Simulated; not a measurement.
## Collinear magnetic orders of GdMn2Si2: cost of one run

PBE with U = 6 eV on Gd f; plane-wave spin-polarised DFT, collinear, PAW, self-consistent single point; PAW set soft_1. The cell holds 10 atoms.

This order needs a doubled cell of 10 atoms.

Input file input.yaml:

```yaml
crystal:
  lattice:
    - [-1.961948, 1.961948, 5.040335]
    - [3.923896, -3.923896, 10.08067]
    - [1.961948, 1.961948, -5.040335]
  atoms:
    - { symbol: Gd, position: [0.0, 0.0, 0.0], spin: 7.0 }
    - { symbol: Gd, position: [0.0, 0.5, 0.0], spin: -7.0 }
    - { symbol: Mn, position: [0.75, 0.125, 0.5], spin: -3.5 }
    - { symbol: Mn, position: [0.75, 0.625, 0.5], spin: 3.5 }
    - { symbol: Mn, position: [0.25, 0.375, 0.5], spin: 3.5 }
    - { symbol: Mn, position: [0.25, 0.875, 0.5], spin: -3.5 }
    - { symbol: Si, position: [0.626712, 0.313356, 0.0] }
    - { symbol: Si, position: [0.626712, 0.813356, 0.0] }
    - { symbol: Si, position: [0.373288, 0.186644, 0.0] }
    - { symbol: Si, position: [0.373288, 0.686644, 0.0] }
magnetization:
  spin_polarized: true
kpoints:
  mp_grid: { grid: [12, 6, 12] }
hamiltonian:
  xc: pbe
  hubbard:
    sites: [{ species: Gd, l: f, u_eff: 6.0 }]
    projectors: ortho-atomic
  pseudopotentials: { kind: paw, paw: { folder: soft_1 } }
scf:
  occupations: { method: fermi_dirac, width: 0.05 }
  lower_state_search: "off"
checkpoint:
  write: ground.run
  compress: false
  write_wavefunctions: false
  write_every: 100000
```

Launch:

```
$ dft run input.yaml --threads 4 --pin off --max-ram 8192MiB --backend cpu --events-out ev --progress --plain --runs-dir out
```

The cutoff in use is 420 eV. For reference, a run of the same kind (10 atoms, 100 k-points, 84 bands, 3,049 plane waves and two spins; 17 SCF cycles) took 48 s and 2.1 GiB on the same hardware.

What time and memory should one allow on 4 threads of Intel Xeon Platinum 8488C (Sapphire Rapids), shared host?

A cutoff of 420 eV is a sphere of radius 10.5 Å⁻¹, so a cell of 155 Å³ holds about V·G³/6π² = 3,033 plane waves. Symmetry cuts the 12×6×12 mesh from 864 to 242 points. The run has 242 k-points, 84 bands, 3,065 plane waves and two spins. Taking the work of a cycle as k-points × spins × bands × plane waves, that is 2.4 times the reference, or 1.9 min at the reference's 17 cycles. The run needed 18 SCF cycles, which makes it about 2.1 min. One copy of the wavefunctions takes 1.9 GiB at 16 bytes a coefficient, against 0.76 GiB in the reference; grids, projectors and work arrays come on top. Measured: about 80 s, with a peak of 4.3 GiB. The run was quicker than this simple count says.

[Logs and program files are shortened in this print: banners, set-up blocks, solver, clock and traceback lines can be left out without a mark of their own.]

[Logs are printed without paths, hosts, clocks, repeated set-up lines and the standing remarks that a program may print on its own settings, such as how far it seeks lower states.]

[Hosts, paths, dates, database ids (printed as entryN), source tags and the programs' standing remarks are cut or masked in the printed files.]

[Where a cell is said to come from a database of computed structures, the database is the Materials Project.]
